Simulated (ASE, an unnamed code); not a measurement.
# InAgP2S6(010) slab (80 atoms): cost and accuracy of settings, part 4 of 4

Aim: see how far forces and energy of InAgP2S6(010) slab (80 atoms) move when the settings change, and what each change costs. A setting counts as converged where the r.m.s. difference of forces stays under 1 % of the r.m.s. force.

unnamed code; Kohn-Sham DFT, PBE, PAW (set soft_2), plane waves.

The cell: 8 In, 8 Ag, 16 P and 48 S. Only the Γ point is sampled in the main run, in a cell whose shortest periodic width is 12 Å.

So far. Step 8 (Cutoff 500 eV): Forces differ from the reference by 0.26 meV/Å r.m.s., 0.032 % of their size, well within a tolerance of 1 %; the energy by -0.54 meV/atom. Step 9 (Changed: hamiltonian.xc = "revpbe"): Forces differ from the reference by 44 meV/Å r.m.s., 5.4 % of their size.

## (11) The reference in detail

The comparisons rest on this run, so its electronic structure is set out here.

Neighbours are counted within 2.58 Å (S-P), 3.23 Å (S-Ag), 3.18 Å (S-In), 2.42 Å (P-P).

Length of the force by element and coordination:

| element | coordination | atoms | mean length of the force (eV/Å) | spread | least | most |
| --- | --- | --- | --- | --- | --- | --- |
| Ag | all | 8 | 0.528 | 0.268 | 0.120 | 0.981 |
| Ag | 4 | 2 | 0.508 | 0.0707 | 0.437 | 0.579 |
| Ag | 6 | 6 | 0.534 | 0.306 | 0.120 | 0.981 |
| In | all | 8 | 0.579 | 0.171 | 0.332 | 0.835 |
| In | 4 | 4 | 0.486 | 0.173 | 0.332 | 0.774 |
| In | 6 | 4 | 0.672 | 0.104 | 0.549 | 0.835 |
| P | all | 16 | 2.07 | 0.814 | 0.726 | 3.82 |
| P | 3 | 4 | 1.77 | 0.354 | 1.16 | 1.98 |
| P | 4 | 12 | 2.17 | 0.895 | 0.726 | 3.82 |
| S | all | 48 | 1.10 | 0.558 | 0.252 | 2.84 |
| S | 2 | 16 | 1.04 | 0.528 | 0.270 | 1.91 |
| S | 3 | 32 | 1.14 | 0.570 | 0.252 | 2.84 |

Löwdin charges by element and coordination (they lack the spilled electrons, 0.081 e an atom on average):

```csv
element,coordination,atoms,mean charge (e),spread,least,most
Ag,all,8,0.627,0.0371,0.589,0.682
Ag,4,2,0.593,0.0031,0.590,0.596
Ag,6,6,0.638,0.0365,0.589,0.682
In,all,8,0.415,0.0605,0.330,0.496
In,4,4,0.471,0.0184,0.446,0.496
In,6,4,0.358,0.0245,0.330,0.392
P,all,16,0.684,0.138,0.407,0.802
P,3,4,0.451,0.0299,0.407,0.488
P,4,12,0.761,0.0316,0.691,0.802
S,all,48,-0.267,0.061,-0.41,-0.194
S,2,16,-0.321,0.0678,-0.41,-0.234
S,3,32,-0.240,0.0332,-0.307,-0.194
```

Density of states as counts of states in windows of 1 eV (from the Fermi level), total and the larger projections:

| from (eV) | to (eV) | total | S p | Ag d | P p | S s |
| --- | --- | --- | --- | --- | --- | --- |
| -10 | -9 | 11.3 | 1.3 | 0.0 | 1.9 | 4.9 |
| -9 | -8 | 8.7 | 2.4 | 0.1 | 0.5 | 3.2 |
| -8 | -7 | 11.9 | 4.0 | 0.2 | 1.3 | 3.1 |
| -7 | -6 | 13.1 | 5.8 | 0.2 | 3.9 | 0.4 |
| -6 | -5 | 36.5 | 18.7 | 1.4 | 9.9 | 3.3 |
| -5 | -4 | 37.9 | 19.5 | 4.9 | 6.9 | 2.7 |
| -4 | -3 | 77.1 | 27.9 | 39.9 | 3.5 | 1.7 |
| -3 | -2 | 74.7 | 42.2 | 22.6 | 3.3 | 1.6 |
| -2 | -1 | 58.1 | 46.7 | 4.2 | 2.4 | 0.7 |
| -1 | 0 | 49.9 | 39.7 | 4.6 | 2.2 | 0.4 |
| 0 | 1 | 14.0 | 9.3 | 1.0 | 1.1 | 0.2 |
| 1 | 2 | 9.2 | 4.1 | 0.0 | 0.5 | 0.3 |
| 2 | 3 | 27.3 | 10.2 | 0.1 | 4.9 | 1.2 |
| 3 | 4 | 47.7 | 14.7 | 0.1 | 12.8 | 2.0 |

Between -26 and -10 eV lie 179 more states.

The stored curve holds about 558 of the 624 electrons; the rest, give or take the few that broadening carries across the Fermi level, lie in deeper levels below its range.

The levels nearest the highest filled one (over half full), pooled over k-points and spins:

| level less the highest filled one (eV) | occupation |
| --- | --- |
| -0.180 | 2.00 |
| -0.148 | 2.00 |
| -0.110 | 1.98 |
| -0.0756 | 1.91 |
| -0.0168 | 1.36 |
| 0 | 1.04 |
| 0.0164 | 0.721 |
| 0.0256 | 0.561 |
| 0.035 | 0.421 |
| 0.134 | 0.01 |
| 0.178 | 0.002 |
| 0.401 | 0 |

Planar average of the electrostatic potential energy along the normal, with the Fermi level as zero, after a running mean with a triangular window 4 Å wide at its base:

| height (Å) | potential energy (eV) |
| --- | --- |
| 0.0 | 5.49 |
| 0.7 | 5.46 |
| 1.3 | 5.43 |
| 2.0 | 5.40 |
| 2.6 | 5.37 |
| 3.3 | 5.33 |
| 3.9 | 5.28 |
| 4.6 | 4.99 |
| 5.2 | 4.22 |
| 5.9 | 2.46 |
| 6.5 | 0.72 |
| 7.2 | -1.35 |
| 8.0 | -2.44 |
| 8.5 | -2.88 |
| 9.3 | -3.08 |
| 9.8 | -3.00 |
| 10.6 | -3.12 |
| 11.2 | -2.95 |
| 11.9 | -2.72 |
| 12.5 | -2.75 |
| 13.2 | -2.69 |
| 13.8 | -2.75 |
| 14.5 | -2.76 |
| 15.1 | -2.40 |
| 15.8 | -1.69 |
| 16.5 | 0.12 |
| 17.1 | 2.01 |
| 17.8 | 4.10 |
| 18.4 | 5.19 |
| 19.1 | 5.61 |
| 19.7 | 5.64 |
| 20.4 | 5.61 |
| 21.0 | 5.59 |
| 21.7 | 5.56 |
| 22.3 | 5.53 |
| 23.0 | 5.50 |

ELF in the cb plane at fractional x = 0.233, with atoms of Ag and P and In within 0.2 Å of it. It is the smooth field of the valence electrons, not physical close to the nuclei.

Values, 13 rows by 16 columns, each cell a mean:
```
0.00 0.00 0.00 0.02 0.13 0.33 0.31 0.08 0.01 0.14 0.17 0.02 0.17 0.58 0.30 0.29
0.00 0.00 0.00 0.05 0.37 0.78 0.73 0.25 0.09 0.32 0.40 0.10 0.31 0.76 0.67 0.46
0.00 0.00 0.00 0.01 0.12 0.38 0.37 0.30 0.48 0.19 0.21 0.17 0.20 0.36 0.52 0.51
0.00 0.00 0.00 0.00 0.05 0.20 0.24 0.33 0.57 0.19 0.19 0.13 0.18 0.24 0.44 0.74
0.00 0.00 0.00 0.04 0.36 0.78 0.76 0.27 0.12 0.40 0.49 0.16 0.31 0.74 0.71 0.29
0.00 0.00 0.00 0.04 0.26 0.60 0.60 0.20 0.03 0.38 0.42 0.06 0.26 0.79 0.50 0.49
0.00 0.00 0.00 0.00 0.01 0.07 0.12 0.04 0.03 0.08 0.09 0.01 0.03 0.13 0.06 0.03
0.00 0.00 0.00 0.00 0.11 0.60 0.68 0.39 0.42 0.58 0.67 0.08 0.12 0.39 0.13 0.02
0.00 0.00 0.00 0.00 0.14 0.66 0.69 0.55 0.19 0.70 0.64 0.19 0.20 0.36 0.15 0.18
0.00 0.00 0.00 0.00 0.01 0.08 0.13 0.48 0.82 0.25 0.21 0.10 0.15 0.12 0.29 0.65
0.00 0.00 0.00 0.00 0.08 0.51 0.63 0.58 0.39 0.56 0.49 0.19 0.20 0.34 0.23 0.41
0.00 0.00 0.00 0.00 0.15 0.74 0.80 0.61 0.49 0.69 0.79 0.19 0.19 0.57 0.28 0.07
0.00 0.00 0.00 0.00 0.01 0.19 0.36 0.16 0.08 0.27 0.37 0.04 0.04 0.16 0.06 0.01
```
Columns run along c (16.0 Å, from fractional 0.04 to 0.73 of the cell), rows up along b (13.0 Å). Atoms in or near the plane, at fractional coordinates: Ag at (0.39, 0.75), P at (0.39, 0.17), P at (0.39, 0.34), In at (0.54, 0.75), In at (0.54, 0.25), Ag at (0.70, 0.24), P at (0.69, 0.84), P at (0.70, 0.66).

Valence density in the cb plane at fractional x = 0.233, with atoms of Ag and P and In within 0.2 Å of it. It is the smooth field of the valence electrons, not physical close to the nuclei.

Values in units of 1e0 e/Å³, 13 rows by 16 columns, each cell a mean:
```
0.0 0.0 0.0 0.0 0.0 0.1 0.1 0.0 0.0 0.1 0.0 0.0 0.1 0.2 0.1 0.1
0.0 0.0 0.0 0.0 0.0 0.2 0.3 0.1 0.1 0.1 0.1 0.1 0.2 0.5 0.6 0.5
0.0 0.0 0.0 0.0 0.0 0.1 0.2 2.9 4.1 0.2 0.3 2.9 0.7 0.2 0.5 0.5
0.0 0.0 0.0 0.0 0.0 0.1 0.1 4.3 6.1 0.2 0.4 5.4 1.2 0.1 0.4 0.6
0.0 0.0 0.0 0.0 0.0 0.2 0.3 0.2 0.2 0.2 0.2 0.2 0.2 0.6 0.7 0.5
0.0 0.0 0.0 0.0 0.0 0.1 0.2 0.0 0.0 0.1 0.1 0.0 0.1 0.4 0.3 0.2
0.0 0.0 0.0 0.0 0.0 0.0 0.1 0.0 0.0 0.0 0.0 0.0 0.0 0.0 0.0 0.0
0.0 0.0 0.0 0.0 0.0 0.1 0.3 0.3 0.3 0.3 0.2 0.0 0.1 0.1 0.0 0.0
0.0 0.0 0.0 0.0 0.0 0.1 0.3 0.5 0.5 0.6 0.3 0.4 0.2 0.1 0.2 0.3
0.0 0.0 0.0 0.0 0.0 0.0 0.1 0.5 0.6 0.2 0.5 6.6 1.5 0.1 3.2 9.1
0.0 0.0 0.0 0.0 0.0 0.1 0.3 0.6 0.5 0.3 0.3 1.4 0.4 0.2 1.1 3.0
0.0 0.0 0.0 0.0 0.0 0.2 0.5 0.5 0.4 0.5 0.3 0.1 0.1 0.2 0.1 0.0
0.0 0.0 0.0 0.0 0.0 0.0 0.1 0.1 0.0 0.1 0.1 0.0 0.0 0.1 0.0 0.0
```
Columns run along c (16.0 Å, from fractional 0.04 to 0.74 of the cell), rows up along b (13.0 Å). Atoms in or near the plane, at fractional coordinates: Ag at (0.39, 0.75), P at (0.39, 0.17), P at (0.39, 0.34), In at (0.54, 0.75), In at (0.54, 0.25), Ag at (0.70, 0.24), P at (0.69, 0.84), P at (0.70, 0.66).

Mean Löwdin charges: Ag +0.63, In +0.41, P +0.68, S -0.27 e (they miss 1.0 % of the electrons, so they add up to more than the cell's charge). Within 0.4 eV of the Fermi level the largest share is S p (76 % of the projected weight). The potential slopes across the vacuum by 0.045 eV/Å: the slab bears a dipole, and with periodic images along the normal there is no flat vacuum level to read.

## (12) Local order

These statistics describe the geometry on which the runs were made.

Normalised to the volume that the atoms fill. g(r), total and by pair (bins of 0.2 Å):

```csv
r (Å),total,S-S,S-P,S-Ag,S-In,P-P,P-Ag
1.90,1.16,0.00,4.80,0.00,0.00,0.00,0.00
2.10,1.29,0.00,4.97,0.00,0.00,2.36,0.00
2.30,0.31,0.00,0.19,0.00,0.00,6.54,0.00
2.50,0.34,0.00,0.00,0.00,2.81,0.00,0.00
2.70,1.84,0.00,0.00,7.74,7.59,0.00,0.00
2.90,0.39,0.00,0.00,3.02,0.23,0.00,0.00
3.10,0.00,0.00,0.00,0.00,0.00,0.00,0.00
3.30,0.92,1.40,1.73,0.00,0.00,0.00,0.00
3.50,1.46,2.04,1.79,0.00,0.00,0.00,0.00
3.70,2.34,3.69,0.00,0.00,0.00,0.00,12.92
3.90,1.27,2.94,0.00,0.00,0.00,0.00,3.00
4.10,0.39,0.79,0.43,0.00,0.00,0.00,0.00
4.30,1.34,0.03,3.59,3.28,0.59,0.00,0.00
4.50,0.42,0.00,0.05,0.28,3.14,0.00,0.00
4.70,0.00,0.00,0.00,0.00,0.00,0.00,0.00
4.90,0.09,0.03,0.34,0.00,0.00,0.00,0.00
5.10,1.00,1.23,0.93,1.70,1.05,0.00,0.00
5.30,0.99,0.87,0.85,1.35,1.69,0.20,2.54
5.50,0.92,0.37,1.85,0.60,1.15,2.74,0.57
5.70,0.60,0.04,0.44,2.76,0.99,0.70,0.00
5.90,0.25,0.02,0.08,0.33,1.52,0.00,0.00
6.10,1.08,1.59,1.06,0.00,0.05,2.81,0.00
6.30,1.38,1.65,1.41,0.74,1.63,1.87,0.00
6.50,1.37,1.91,1.05,0.89,0.18,2.62,0.00
6.70,0.18,0.08,0.38,0.00,0.00,1.52,0.00
6.90,0.10,0.26,0.02,0.00,0.00,0.00,0.00
7.10,0.57,0.41,0.62,0.33,0.91,0.00,0.76
7.30,1.52,1.57,1.09,1.67,0.94,2.27,1.80
```

Bonds by pair of elements; cutoffs follow the first minimum of g(r), held within bounds set by covalent radii, and pairs that aren't listed don't count as bonded:

```csv
pair A-B,cutoff (Å),bonds,mean length (Å),spread (Å),shortest (Å),B about A,A about B
S-P,2.58,44,2.03,0.067,1.91,0.917,2.75
S-Ag,3.23,44,2.76,0.061,2.66,0.917,5.5
S-In,3.18,40,2.65,0.065,2.56,0.833,5
P-P,2.42,8,2.25,0.047,2.17,1,1
```

How many atoms have how many bonded neighbours:

```csv
element,mean,2,3,4,6
Ag,5.5,0,0,2,6
In,5,0,0,4,4
P,3.75,0,4,12,0
S,2.67,16,32,0,0
```

For some of the pairs, g(r) has its first main peak near 3.77 Å (S-S), 2.02 Å (S-P), 2.76 Å (S-Ag), 2.64 Å (S-In), 2.24 Å (P-P) and 3.73 Å (P-Ag). By these cutoffs 75 % of Ag atoms have 6, 50 % of In atoms have 4 and as many 6, 75 % of P atoms have 4 and 67 % of S atoms have 3 bonded neighbours.

The surroundings of P27, which bears the longest force among the free atoms, nearest first, numbered as they follow in the input and with coordinates relative to it.

```
atom      x      y      z  distance (Å)  bonds  Löwdin charge (e)     Fx     Fy  Fz (eV/Å)
 P27   0.00   0.00   0.00          0.00      4               0.72  -1.83   1.03       3.19
 S36  -1.18  -0.47  -1.52          1.99      3              -0.27   0.01  -0.82      -1.27
 S77   1.93  -0.47   0.01          1.99      3              -0.21   0.57  -0.81       0.15
 S35  -0.98  -0.54   1.91          2.22      2              -0.41   0.47   0.61      -1.32
 P28  -0.10   2.31   0.19          2.32      4               0.78   1.32  -1.25      -0.85
 S80   0.96   2.85  -1.53          3.38      3              -0.31  -0.30   0.19      -0.31
 S38  -2.00   2.80  -0.09          3.44      3              -0.24  -1.14   0.87       0.61
 S79   0.76   2.89   1.85          3.51      2              -0.36   0.48   0.04       0.95
In62   2.94   1.23  -1.67          3.60      6               0.37   0.09  -0.75      -0.35
Ag64   2.94   1.21   1.93          3.71      4               0.59   0.02   0.00      -0.44
 Ag4  -0.10   1.15  -3.54          3.72      6               0.59   0.25  -0.08       0.15
In22  -3.22   1.17  -1.65          3.81      6               0.39  -0.39  -0.38       0.38
Ag24  -3.11   1.06   1.94          3.81      4               0.60   0.06  -0.02      -0.58
```

The column of bonds counts only the pairs S-P within 2.58 Å, S-Ag within 3.23 Å, S-In within 3.18 Å, P-P within 2.42 Å; other neighbours, such as metal atoms beside each other in a compound, aren't counted, and periodic images can show an atom twice.

## (13) Summary of results

| Quantity | Value |
| --- | --- |
| free energy per atom | -2011.2921 eV/atom |
| r.m.s. force component | 0.8127 eV/Å |
| wall time of the 8 DFT runs | 11 min |

**Reading.** Tightening the reference moves its forces by 0.032 % with a cutoff of 500 eV, 5.0 % with the k-mesh 2×2×1 and 0.41 % with cutting off the images along the normal, so it isn't converged in k-sampling. Of the other numerical variants, cutoff 200 eV (13 %) lies over 1 %. Among the changes of functional, dispersion, potentials or spin set against this reference that can be judged, spin polarised moves the forces most, by 37 meV/Å r.m.s. (4.6 %). Left aside here: hamiltonian.xc = "revpbe" (44 meV/Å).

In the run with spin polarised: the cell holds a total moment of 3.92 μB. In the run with isolated slab (cell lengthened by the program): the potential stands 5.77 eV above the Fermi level over the upper face and 5.22 eV under the lower one: the slab bears a dipole, and each value reads the work function of its face. In the reference run: 6 levels are partly filled, by over 2 % (at Γ alone): no clear gap opens at this level. Levels of broken or missing bonds inside a gap of the host would look the same. By these cutoffs 75 % of Ag atoms have 6, 50 % of In atoms have 4 and as many 6, 75 % of P atoms have 4 and 67 % of S atoms have 3 bonded neighbours.

**Limits.** In the spin-polarised runs the search for a state of lower energy was switched off. The geometry was built by rule, was displaced at random and isn't relaxed at this level: its force components are 0.81 eV/Å r.m.s. The slab bears a dipole and has periodic images along its normal, so a spurious field crosses the vacuum.

Wall times in the study that this comes from, which may hold more runs than are used here (InAgP2S6, 80 atoms), on shared hosts:

| program | run | level | k-mesh | cutoff | hardware | runs | wall time |
| --- | --- | --- | --- | --- | --- | --- | --- |
| ASE | building the cell | – | – | – | 1 thread of Intel Xeon at 2.80GHz (Skylake/Cascade Lake) | 1 | 4 s |
| unnamed code | SCF and DOS | PBE | 1×1×1 | 420 eV | 8 threads of Arm Neoverse V2 | 2 | 40 to 74 s each |
| unnamed code | SCF and DOS | PBE | 2×2×1 | 420 eV | 8 threads of Arm Neoverse V2 | 1 | 2.9 min |
| unnamed code | SCF and DOS | PBE | 1×1×1 | 710 eV | 8 threads of Arm Neoverse V2 | 1 | 99 s |
| unnamed code | SCF and DOS (altered settings) | PBE | 1×1×1 | 200 eV | 8 threads of Arm Neoverse V2 | 1 | 16 s |
| unnamed code | SCF and DOS | PBE, spin-polarised | 1×1×1 | 420 eV | 8 threads of Arm Neoverse V2 | 1 | 2.8 min |
| unnamed code | SCF and DOS | PBE | 1×1×1 | 500 eV | 8 threads of Arm Neoverse V2 | 1 | 47 s |
| unnamed code | SCF and DOS | revPBE | 1×1×1 | 420 eV | 8 threads of Arm Neoverse V2 | 1 | 38 s |

[Logs are printed without paths, hosts, clocks, repeated set-up lines and the standing remarks that a program may print on its own settings, such as how far it seeks lower states.]

[Hosts, paths, dates, database ids (printed as entryN), source tags and the programs' standing remarks are cut or masked in the printed files.]
